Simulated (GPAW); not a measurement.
# Zn2CdN2: optical spectrum from first principles

Aim: the dielectric function of Zn2CdN2, and the optical constants that follow from it.

Method: DFT, LDA, plane-wave PAW (GPAW data sets), scalar-relativistic, RPA, optical limit, in GPAW 26.7.0.

### 1. Set-up

Symmetry: P-3m1, No. 164, trigonal system. The conventional cell has a = 3.468 Å, b = 3.468 Å, c = 6.111 Å, α = 90.00°, β = 90.00°, γ = 120.00°. Nearest to Cd lie 6 N at 2.58 Å. Nearest to Zn lie 4 N at 2.07 to 2.33 Å. N has 4 Zn at 2.07 to 2.33 Å and 3 Cd at 2.58 Å nearest. Farther neighbours and most contacts between anions are not listed.

As a file:

```cif
data_structure
_symmetry_space_group_name_H-M 'P 1'
_symmetry_Int_Tables_number 1
_cell_length_a 3.4685
_cell_length_b 3.4685
_cell_length_c 6.1113
_cell_angle_alpha 90.000
_cell_angle_beta 90.000
_cell_angle_gamma 120.000
_cell_volume 63.67
loop_
_atom_site_label
_atom_site_type_symbol
_atom_site_fract_x
_atom_site_fract_y
_atom_site_fract_z
_atom_site_occupancy
Cd1 Cd 0.00000 0.00000 0.50000 1
Zn2 Zn 0.33333 0.66667 0.85187 1
Zn3 Zn 0.66667 0.33333 0.14813 1
N4 N 0.33333 0.66667 0.23394 1
N5 N 0.66667 0.33333 0.76606 1
```

### 2. Bands for the response

The response needs many more empty bands than the density does.

This step: DFT, LDA, plane-wave PAW (GPAW data sets), scalar-relativistic, bands at fixed density (GPAW 26.7.0).

Contents of nscf.py:

```python
from ase.dft.bandgap import bandgap
from gpaw import GPAW, FermiDirac

calc = GPAW('gs.gpw').fixed_density(kpts={'size': (12, 12, 6), 'gamma': True}, nbands=53, convergence={'bands': 47},
                                    occupations=FermiDirac(0.05), txt='nscf.txt')
print('gap (eV)', bandgap(calc, output=None)[0])
print('direct gap (eV)', bandgap(calc, direct=True, output=None)[0])
calc.write('full.gpw', mode='all')
```

The run is started by

```sh
OMP_NUM_THREADS=1 python nscf.py
```

Numbers of over 12 decimals in the logs are rounded to 6 here.

Log:

```text
Diagonalizing LCAO Hamiltonian
Converting LCAO to pw mode
convergence criteria:
- Maximum integral of absolute [eigenst]ate change: 4e-08 eV^2 / valence electron
maximum number of iterations: 150

SCF iterations
|iter     |      energy | eigst |  dens |
|iter:   1||             | +2.75 |       |
|iter:   2||             | +2.00 |       |
|iter:   3||             | +1.51 |       |
|iter:   4||             | +0.65 |       |
|iter:   5||             | +0.11 |       |
|iter:   6||             | -0.63 |       |
|iter:   7||             | -1.15 |       |
|iter:   8||             | -1.80 |       |
|iter:   9||             | -2.33 |       |
|iter:  10||             | -2.94 |       |
|iter:  11||             | -3.46 |       |
|iter:  12||             | -4.04 |       |
|iter:  13||             | -4.56 |       |
|iter:  14||             | -5.13 |       |
|iter:  15||             | -5.62 |       |
|iter:  16||             | -6.16 |       |
|iter:  17||             | -6.65 |       |
|iter:  18||             | -7.18 |       |
|iter:  19||             | -7.65c|       |
SCF steps: 19
  __  _  _
 | _ |_)|_||  |
 |__||  | ||/\| - 26.7.0

Versions:
  Python: 3.12.14
  ASE:    3.29.0
  Numpy:  2.5.5
  Scipy:  1.18.1
  Libxc:  7.0.0

Input parameters:
  mode=PW(ecut=500.0),
  convergence={'bands': 47},
  gpts=array([18, 18, 32]),
  kpts=MonkhorstPack(size=(12, 12, 6), gamma=True),
  maxiter=150,
  nbands=53,
  occupations=Occupations(name='fermi-dirac', width=0.05, fixmagmom=False),
  parallel={},
  xc=XC(name='LDA')

--- standard output ---
gap (eV) 0.0
direct gap (eV) 0.0
```

The job ended after 11 min (1 thread of Arm Neoverse V1, shared host; peak memory 0.62 GiB).

### 3. Dielectric function, RPA

Local fields let the induced charge screen the field inside the cell, which as a rule lowers ε, most along directions where the density is uneven.

This step: DFT, LDA, plane-wave PAW (GPAW data sets), scalar-relativistic, RPA, optical limit (GPAW 26.7.0).

Contents of df.py:

```python
from gpaw.response.df import DielectricFunction

df = DielectricFunction('full.gpw', frequencies={'type': 'nonlinear', 'domega0': 0.03, 'omega2': 8},
                        ecut=50,
                        eta=0.1,
                        nbands=47,
                        rate=0.05,
                        txt='df.txt')
for direction in ['x', 'z']:
    df.get_dielectric_function(xc='RPA', direction=direction, filename=f'df_{direction}.csv')
```

The run is started by

```sh
OMP_NUM_THREADS=1 python df.py
```

Log:

```text
Using integrator: PointIntegrator
NonLinearFrequencyDescriptor(from 0.000 to 42.001 eV, 442 points)
Nonperiodic BCs:  [False False False]
Using integrator: PointIntegrator
NonLinearFrequencyDescriptor(from 0.000 to 42.001 eV, 442 points)
Nonperiodic BCs:  [False False False]
Using integrator: PointIntegrator

Calculating chi0 body with:
    Ground state adapter containing:
    Number of spins: 1
    Number of kpoints: 864
    Number of irreducible kpoints: 242
    Number of completely occupied states: 19
    Number of partially occupied states: 24

    Linear response parametrization:
    q_c: [0.0, 0.0, 0.0]
    Number of frequency points: 442
    Planewave cutoff: 50.0
    Number of bands: 47
    Number of planewaves: 37
    Broadening (eta): 0.1

Integrating chi0 body.

Symmetries of q_c:
    Direct symmetries (Uq -> q): 4
    Indirect symmetries (TUq -> q): 0
In total 4 allowed symmetries.

242 groups of equivalent kpoints. 71.990741% reduction.

Integral kind: spectral function

Calculating chi0 optical extensions with:
    Ground state adapter containing:
    Number of spins: 1
    Number of kpoints: 864
    Number of irreducible kpoints: 242
    Number of completely occupied states: 19
    Number of partially occupied states: 24

    Linear response parametrization:
    Number of frequency points: 442
    Planewave cutoff: 50.0
    Number of bands: 47
    Number of planewaves: 37
    Broadening (eta): 0.1
Integrating chi0 head and wings.

Symmetries of q_c:
    Direct symmetries (Uq -> q): 4
    Indirect symmetries (TUq -> q): 0
In total 4 allowed symmetries.

242 groups of equivalent kpoints. 71.990741% reduction.

Integral kind: spectral function wings

Calculating drude chi0 with:
    Number of frequency points:442
    Plasma frequency decay rate: 0.05 eV

    Ground state adapter containing:
    Number of spins: 1
    Number of kpoints: 864
    Number of irreducible kpoints: 242
    Number of completely occupied states: 19
    Number of partially occupied states: 24

Symmetries of q_c:
    Direct symmetries (Uq -> q): 4
    Indirect symmetries (TUq -> q): 0
In total 4 allowed symmetries.

242 groups of equivalent kpoints. 71.990741% reduction.

Integral kind: intraband
Plasma frequency:
[[0.6 -0.j   0.  +0.12j 0.  +0.j  ]
 [0.  +0.12j 0.61-0.j   0.  +0.j  ]
 [0.  +0.j   0.  +0.j   1.23+0.j  ]]
```

Elapsed: 95 s, on 1 thread; peak memory 0.35 GiB.

The Im ε has structure finer than the step of the table below, so its rows give means over 0.5 eV, whole bins alone (the curve runs from 0.305 to 23.3 eV). Peaks (eV: height): E ∥ x 1.38: 6.04, 2.98: 11.2, 4.07: 8.24, 8.45: 6.83; E ∥ z 0.68: 9.17, 1.25: 8.42, 2.62: 15.1, 4.52: 9.53, 7.32: 5.84.

Sum at mesh points, not converged in k. The Im ε by photon energy; means over each step:

| photon energy (eV) | E ∥ x | E ∥ z |
| --- | --- | --- |
| 1.0 | 5.37 | 5.91 |
| 1.5 | 4.47 | 6.21 |
| 2.0 | 5.75 | 8.53 |
| 2.5 | 8.21 | 12.9 |
| 3.0 | 10.6 | 12.4 |
| 3.5 | 8.03 | 9.58 |
| 4.0 | 7.44 | 8.36 |
| 4.5 | 6.16 | 8.32 |
| 5.0 | 4.82 | 6.32 |
| 5.5 | 4.60 | 5.06 |
| 6.0 | 3.99 | 3.07 |
| 6.5 | 4.50 | 3.21 |
| 7.0 | 5.51 | 4.48 |
| 7.5 | 5.30 | 5.51 |
| 8.0 | 6.35 | 5.13 |
| 8.5 | 6.70 | 5.12 |
| 9.0 | 6.45 | 5.28 |
| 9.5 | 4.77 | 5.00 |
| 10.0 | 3.57 | 3.19 |
| 10.5 | 2.81 | 2.69 |
| 11.0 | 2.53 | 2.36 |
| 11.5 | 1.96 | 2.07 |
| 12.0 | 1.71 | 1.75 |
| 12.5 | 1.72 | 1.36 |
| 13.0 | 1.52 | 1.31 |
| 13.5 | 1.17 | 1.04 |
| 14.0 | 1.11 | 0.974 |
| 14.5 | 1.09 | 1.04 |
| 15.0 | 0.845 | 0.859 |
| 15.5 | 0.715 | 0.813 |
| 16.0 | 0.786 | 0.962 |
| 16.5 | 0.717 | 0.963 |
| 17.0 | 0.611 | 0.673 |
| 17.5 | 0.637 | 0.513 |
| 18.0 | 0.647 | 0.547 |
| 18.5 | 0.571 | 0.544 |
| 19.0 | 0.505 | 0.552 |
| 19.5 | 0.474 | 0.509 |
| 20.0 | 0.480 | 0.510 |
| 20.5 | 0.435 | 0.476 |
| 21.0 | 0.425 | 0.402 |
| 21.5 | 0.435 | 0.325 |
| 22.0 | 0.415 | 0.291 |
| 22.5 | 0.399 | 0.320 |
| 23.0 | 0.385 | 0.367 |

Values under 1 per cm are given as 1; sum at mesh points, not converged in k. The absorption coefficient by photon energy:

| photon energy (eV) | E ∥ x (1/cm) | E ∥ z (1/cm) |
| --- | --- | --- |
| 1.01 | 72076 | 75138 |
| 1.99 | 2.0e5 | 2.1e5 |
| 3.02 | 5.6e5 | 7.2e5 |
| 3.98 | 6.4e5 | 8.3e5 |
| 4.98 | 5.8e5 | 9.2e5 |
| 6.02 | 6.4e5 | 6.9e5 |
| 6.99 | 9.7e5 | 7.7e5 |
| 8.03 | 1.3e6 | 1.2e6 |
| 9.02 | 1.7e6 | 1.6e6 |
| 10.03 | 1.7e6 | 1.7e6 |
| 11.03 | 1.7e6 | 1.6e6 |
| 12.02 | 1.5e6 | 1.6e6 |
| 13.00 | 1.6e6 | 1.4e6 |
| 14.04 | 1.3e6 | 1.2e6 |
| 14.96 | 1.3e6 | 1.2e6 |
| 16.03 | 1.1e6 | 1.1e6 |
| 16.96 | 1.0e6 | 1.2e6 |
| 18.05 | 1.0e6 | 8.8e5 |
| 18.97 | 9.0e5 | 8.8e5 |
| 20.06 | 8.1e5 | 8.4e5 |
| 20.95 | 7.0e5 | 7.4e5 |
| 22.02 | 6.9e5 | 4.9e5 |
| 23.01 | 6.6e5 | 5.8e5 |

The reflectivity at normal incidence has structure finer than the step of the table below, so its rows give means over 1 eV, whole bins alone (the curve runs from 0.305 to 23.3 eV). Peaks (eV: height): E ∥ x 3.2: 38.2, 4.1: 34.2, 5.2: 26.7, 9.3: 45.0, 13.3: 39.4, 15.0: 34.5; E ∥ z 0.7: 38.1, 1.2: 36.8, 3.0: 44.0, 4.0: 39.3, 4.6: 41.2, 9.8: 46.1, 12.2: 42.1.

Sum at mesh points, not converged in k. Table of reflectivity at normal incidence by photon energy; means over each step:

| photon energy (eV) | E ∥ x (%) | E ∥ z (%) |
| --- | --- | --- |
| 1 | 30.5 | 34.4 |
| 2 | 31.3 | 37.1 |
| 3 | 36.2 | 41.3 |
| 4 | 31.3 | 35.3 |
| 5 | 25.5 | 36.5 |
| 6 | 20.9 | 24.0 |
| 7 | 25.3 | 22.2 |
| 8 | 29.4 | 28.4 |
| 9 | 39.2 | 33.3 |
| 10 | 43.0 | 41.9 |
| 11 | 40.5 | 37.7 |
| 12 | 36.1 | 38.8 |
| 13 | 36.4 | 34.9 |
| 14 | 31.8 | 28.0 |
| 15 | 32.8 | 25.0 |
| 16 | 23.5 | 18.4 |
| 17 | 20.6 | 26.4 |
| 18 | 16.7 | 16.0 |
| 19 | 14.9 | 12.7 |
| 20 | 11.1 | 11.1 |
| 21 | 8.44 | 10.8 |
| 22 | 7.21 | 6.05 |

The Im ε, E ∥ x has structure finer than the step of the table below, so its rows give means over 0.5 eV, whole bins alone (the curve runs from 0.305 to 23.3 eV). Peaks (eV: height): without local fields 1.38: 5.92, 2.98: 11.3, 4.07: 8.49, 7.91: 7.69; with local fields 1.38: 6.04, 2.98: 11.2, 4.07: 8.24, 8.45: 6.83.

Sum at mesh points, not converged in k. Table of Im ε, E ∥ x by photon energy; means over each step:

| photon energy (eV) | without local fields | with local fields |
| --- | --- | --- |
| 1.0 | 5.29 | 5.37 |
| 1.5 | 4.40 | 4.47 |
| 2.0 | 5.71 | 5.75 |
| 2.5 | 8.26 | 8.21 |
| 3.0 | 10.6 | 10.6 |
| 3.5 | 8.14 | 8.03 |
| 4.0 | 7.67 | 7.44 |
| 4.5 | 6.43 | 6.16 |
| 5.0 | 5.12 | 4.82 |
| 5.5 | 4.94 | 4.60 |
| 6.0 | 4.37 | 3.99 |
| 6.5 | 5.22 | 4.50 |
| 7.0 | 6.49 | 5.51 |
| 7.5 | 6.39 | 5.30 |
| 8.0 | 7.42 | 6.35 |
| 8.5 | 7.40 | 6.70 |
| 9.0 | 6.50 | 6.45 |
| 9.5 | 4.40 | 4.77 |
| 10.0 | 3.33 | 3.57 |
| 10.5 | 2.69 | 2.81 |
| 11.0 | 2.44 | 2.53 |
| 11.5 | 1.90 | 1.96 |
| 12.0 | 1.69 | 1.71 |
| 12.5 | 1.69 | 1.72 |
| 13.0 | 1.41 | 1.52 |
| 13.5 | 1.12 | 1.17 |
| 14.0 | 1.12 | 1.11 |
| 14.5 | 1.05 | 1.09 |
| 15.0 | 0.793 | 0.845 |
| 15.5 | 0.691 | 0.715 |
| 16.0 | 0.760 | 0.786 |
| 16.5 | 0.695 | 0.717 |
| 17.0 | 0.589 | 0.611 |
| 17.5 | 0.626 | 0.637 |
| 18.0 | 0.629 | 0.647 |
| 18.5 | 0.550 | 0.571 |
| 19.0 | 0.483 | 0.505 |
| 19.5 | 0.471 | 0.474 |
| 20.0 | 0.476 | 0.480 |
| 20.5 | 0.429 | 0.435 |
| 21.0 | 0.426 | 0.425 |
| 21.5 | 0.444 | 0.435 |
| 22.0 | 0.436 | 0.415 |
| 22.5 | 0.409 | 0.399 |
| 23.0 | 0.389 | 0.385 |

The loss function −Im 1/ε at q → 0 has structure finer than the step of the table below, so its rows give means over 0.5 eV, whole bins alone (the curve runs from 0.305 to 23.3 eV). Peaks (eV: height): E ∥ x 19.09: 2.01; E ∥ z 15.54: 1.26, 17.50: 2.01, 21.22: 1.92.

Sum at mesh points, not converged in k. Table of loss function −Im 1/ε at q → 0 by energy loss; means over each step:

| energy loss (eV) | E ∥ x | E ∥ z |
| --- | --- | --- |
| 1.0 | 0.0464 | 0.0300 |
| 1.5 | 0.0453 | 0.0361 |
| 2.0 | 0.0386 | 0.0376 |
| 2.5 | 0.0503 | 0.0464 |
| 3.0 | 0.0694 | 0.0736 |
| 3.5 | 0.110 | 0.100 |
| 4.0 | 0.117 | 0.116 |
| 4.5 | 0.153 | 0.116 |
| 5.0 | 0.175 | 0.159 |
| 5.5 | 0.183 | 0.198 |
| 6.0 | 0.189 | 0.311 |
| 6.5 | 0.144 | 0.231 |
| 7.0 | 0.146 | 0.159 |
| 7.5 | 0.158 | 0.170 |
| 8.0 | 0.144 | 0.191 |
| 8.5 | 0.147 | 0.193 |
| 9.0 | 0.151 | 0.188 |
| 9.5 | 0.171 | 0.179 |
| 10.0 | 0.217 | 0.231 |
| 10.5 | 0.258 | 0.293 |
| 11.0 | 0.289 | 0.320 |
| 11.5 | 0.345 | 0.361 |
| 12.0 | 0.439 | 0.395 |
| 12.5 | 0.461 | 0.513 |
| 13.0 | 0.468 | 0.575 |
| 13.5 | 0.602 | 0.706 |
| 14.0 | 0.725 | 0.896 |
| 14.5 | 0.726 | 0.879 |
| 15.0 | 0.880 | 1.06 |
| 15.5 | 1.23 | 1.21 |
| 16.0 | 1.22 | 1.04 |
| 16.5 | 1.33 | 0.985 |
| 17.0 | 1.62 | 1.33 |
| 17.5 | 1.56 | 1.91 |
| 18.0 | 1.54 | 1.78 |
| 18.5 | 1.73 | 1.71 |
| 19.0 | 1.91 | 1.67 |
| 19.5 | 1.82 | 1.71 |
| 20.0 | 1.72 | 1.65 |
| 20.5 | 1.72 | 1.75 |
| 21.0 | 1.53 | 1.89 |
| 21.5 | 1.45 | 1.72 |
| 22.0 | 1.41 | 1.24 |
| 22.5 | 1.35 | 0.976 |
| 23.0 | 1.26 | 0.958 |

At chosen wavelengths:

| wavelength (nm) | n x | k x | R (%) x | 1/α x | n z | k z | R (%) z | 1/α z |
| --- | --- | --- | --- | --- | --- | --- | --- | --- |
| 1550 | 3.27 | 1.024 | 32.2 | 120 nm | 3.26 | 0.719 | 30.2 | 172 nm |
| 1064 | 3.29 | 0.747 | 30.6 | 113 nm | 3.77 | 1.060 | 36.8 | 80 nm |
| 800 | 2.91 | 0.644 | 25.9 | 99 nm | 3.60 | 0.761 | 33.8 | 84 nm |
| 450 | 3.27 | 1.440 | 35.6 | 25 nm | 3.22 | 2.097 | 42.0 | 17 nm |
| 405 | 2.96 | 1.824 | 37.7 | 18 nm | 2.69 | 2.264 | 42.6 | 14 nm |
| 365 | 2.37 | 1.779 | 34.7 | 16 nm | 2.50 | 2.150 | 40.7 | 14 nm |
| 308 | 2.44 | 1.679 | 33.4 | 15 nm | 2.14 | 1.999 | 38.2 | 12 nm |

A polished face would reflect 36 % of daylight and look grey (CIE x = 0.302, y = 0.319 under D65).

### 4. Outcome

At this level (LDA, RPA) Zn2CdN2 is a metal. The mesh is too coarse to trust the carriers' weight, the reflectivity or the colour to better than tens of per cent. A polished face would reflect 36 % of daylight and look grey (CIE x = 0.302, y = 0.319 under D65). The carriers' damping of 0.05 eV is typed, not computed; it shapes the response at the lowest energies. The curves end at 23 eV, about where the summed bands run out. In this version of GPAW the matrix elements of the optical limit are incomplete, which can lower ε − 1 by up to a tenth where first-row anions or d states rule, and shift it by more in d metals. GPAW's carrier term has the form −ωp²/(ω + i·rate)², which damps like twice the rate and fails at low energy, so the curves leave the lowest energies out. The sum runs over mesh points 0.17 Å⁻¹ apart with no interpolation, so peaks are partly noise of the mesh, and the Drude plasma energy, a sum over the Fermi surface, isn't converged.

[Machine, clock and banner lines and Python warnings are left out of the logs.]

[Logs are printed without paths, hosts, clocks, repeated set-up lines and the standing remarks that a program may print on its own settings, such as how far it seeks lower states.]

[Hosts, paths, dates, database ids (printed as entryN), source tags and the programs' standing remarks are cut or masked in the printed files.]
